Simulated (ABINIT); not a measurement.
AlN (P6_3mc), treated twice.

The database entry behind the starting cell differs from later determinations by our own check (inner coordinate u about 0.002 short), so it need not match the best structure at ambient conditions.

Symmetry: P6_3mc, No. 186, hexagonal system. The conventional cell has a = 3.113 Å, b = 3.113 Å, c = 4.981 Å, α = 90.00°, β = 90.00°, γ = 120.00°. Nearest to Al lie 4 N at 1.89 Å. N has 4 Al at 1.89 Å nearest. Farther neighbours and most contacts between anions are not listed.

```xyz
4
Lattice="3.1130 0.0000 0.0000 -1.5565 2.6959 0.0000 0.0000 0.0000 4.9810" Properties=species:S:1:pos:R:3 pbc="T T T"
Al    0.0000    1.7973    0.0000
Al    1.5565    0.8986    2.4905
N     0.0000    1.7973    1.8928
N     1.5565    0.8986    4.3833
```

The cell and positions come from the Crystallography Open Database and are kept as given unless a step says otherwise.

The first (ABINIT, G0W0 on PBE, norm-conserving files, 6×6×4 mesh, 102 bands, screening to 125.2 eV, Godby-Needs plasmon pole) moved the gap on the mesh from 4.22 eV to 5.53 eV.

Q: What gap does the second give (ABINIT, G0W0 on PBE, norm-conserving files, 6×6×4 mesh, 360 bands, screening to 300.4 eV, Godby-Needs plasmon pole)?

5.66 eV, that is +0.13 eV from the first. More bands and a higher cutoff deepen the correlation part, unequally for the two edges.

Wall times in the study that this comes from, which may hold more runs than are used here (ABINIT, PBE, AlN, 4 atoms, k-mesh 6×6×4, cutoff 36 Ha), all on 4 MPI ranks of Arm Neoverse V1, shared host:

| run | bands | screening cutoff | frequencies | wall time |
| --- | --- | --- | --- | --- |
| SCF | – | – | – | 8.5 s |
| states at fixed density | 775 | – | – | 2.1 min |
| screening | 102 | 4.6 Ha | plasmon pole | 76 s |
| G0W0 self-energy | 102 | 4.6 Ha | plasmon pole | 17 s |
| screening | 360 | 11 Ha | plasmon pole | 17 min |
| G0W0 self-energy | 360 | 11 Ha | plasmon pole | 9.8 min |

Each time is that of one step. Some steps read the files of earlier runs, which need not all be listed here.

[Paths, hosts, dates, memory and timing lines, banners, echoed tables and standing remarks are left out of the program output.]

[Logs are printed without paths, hosts, clocks, repeated set-up lines and the standing remarks that a program may print on its own settings, such as how far it seeks lower states.]

[Runs of the session that timed out or met a known fault of the program may be left out.]

[Hosts, paths, dates, database ids (printed as entryN), source tags and the programs' standing remarks are cut or masked in the printed files.]

[G0W0 gaps are taken among the corrected bands and points alone; a level outside them can change the order at an edge.]

[Where the unnamed code stands beside ABINIT at settings called matched, ABINIT's density can come from a denser mesh and the files from another edition; pairs whose starting gaps differed by over 0.03 eV were left out, so agreement reads better than it is.]
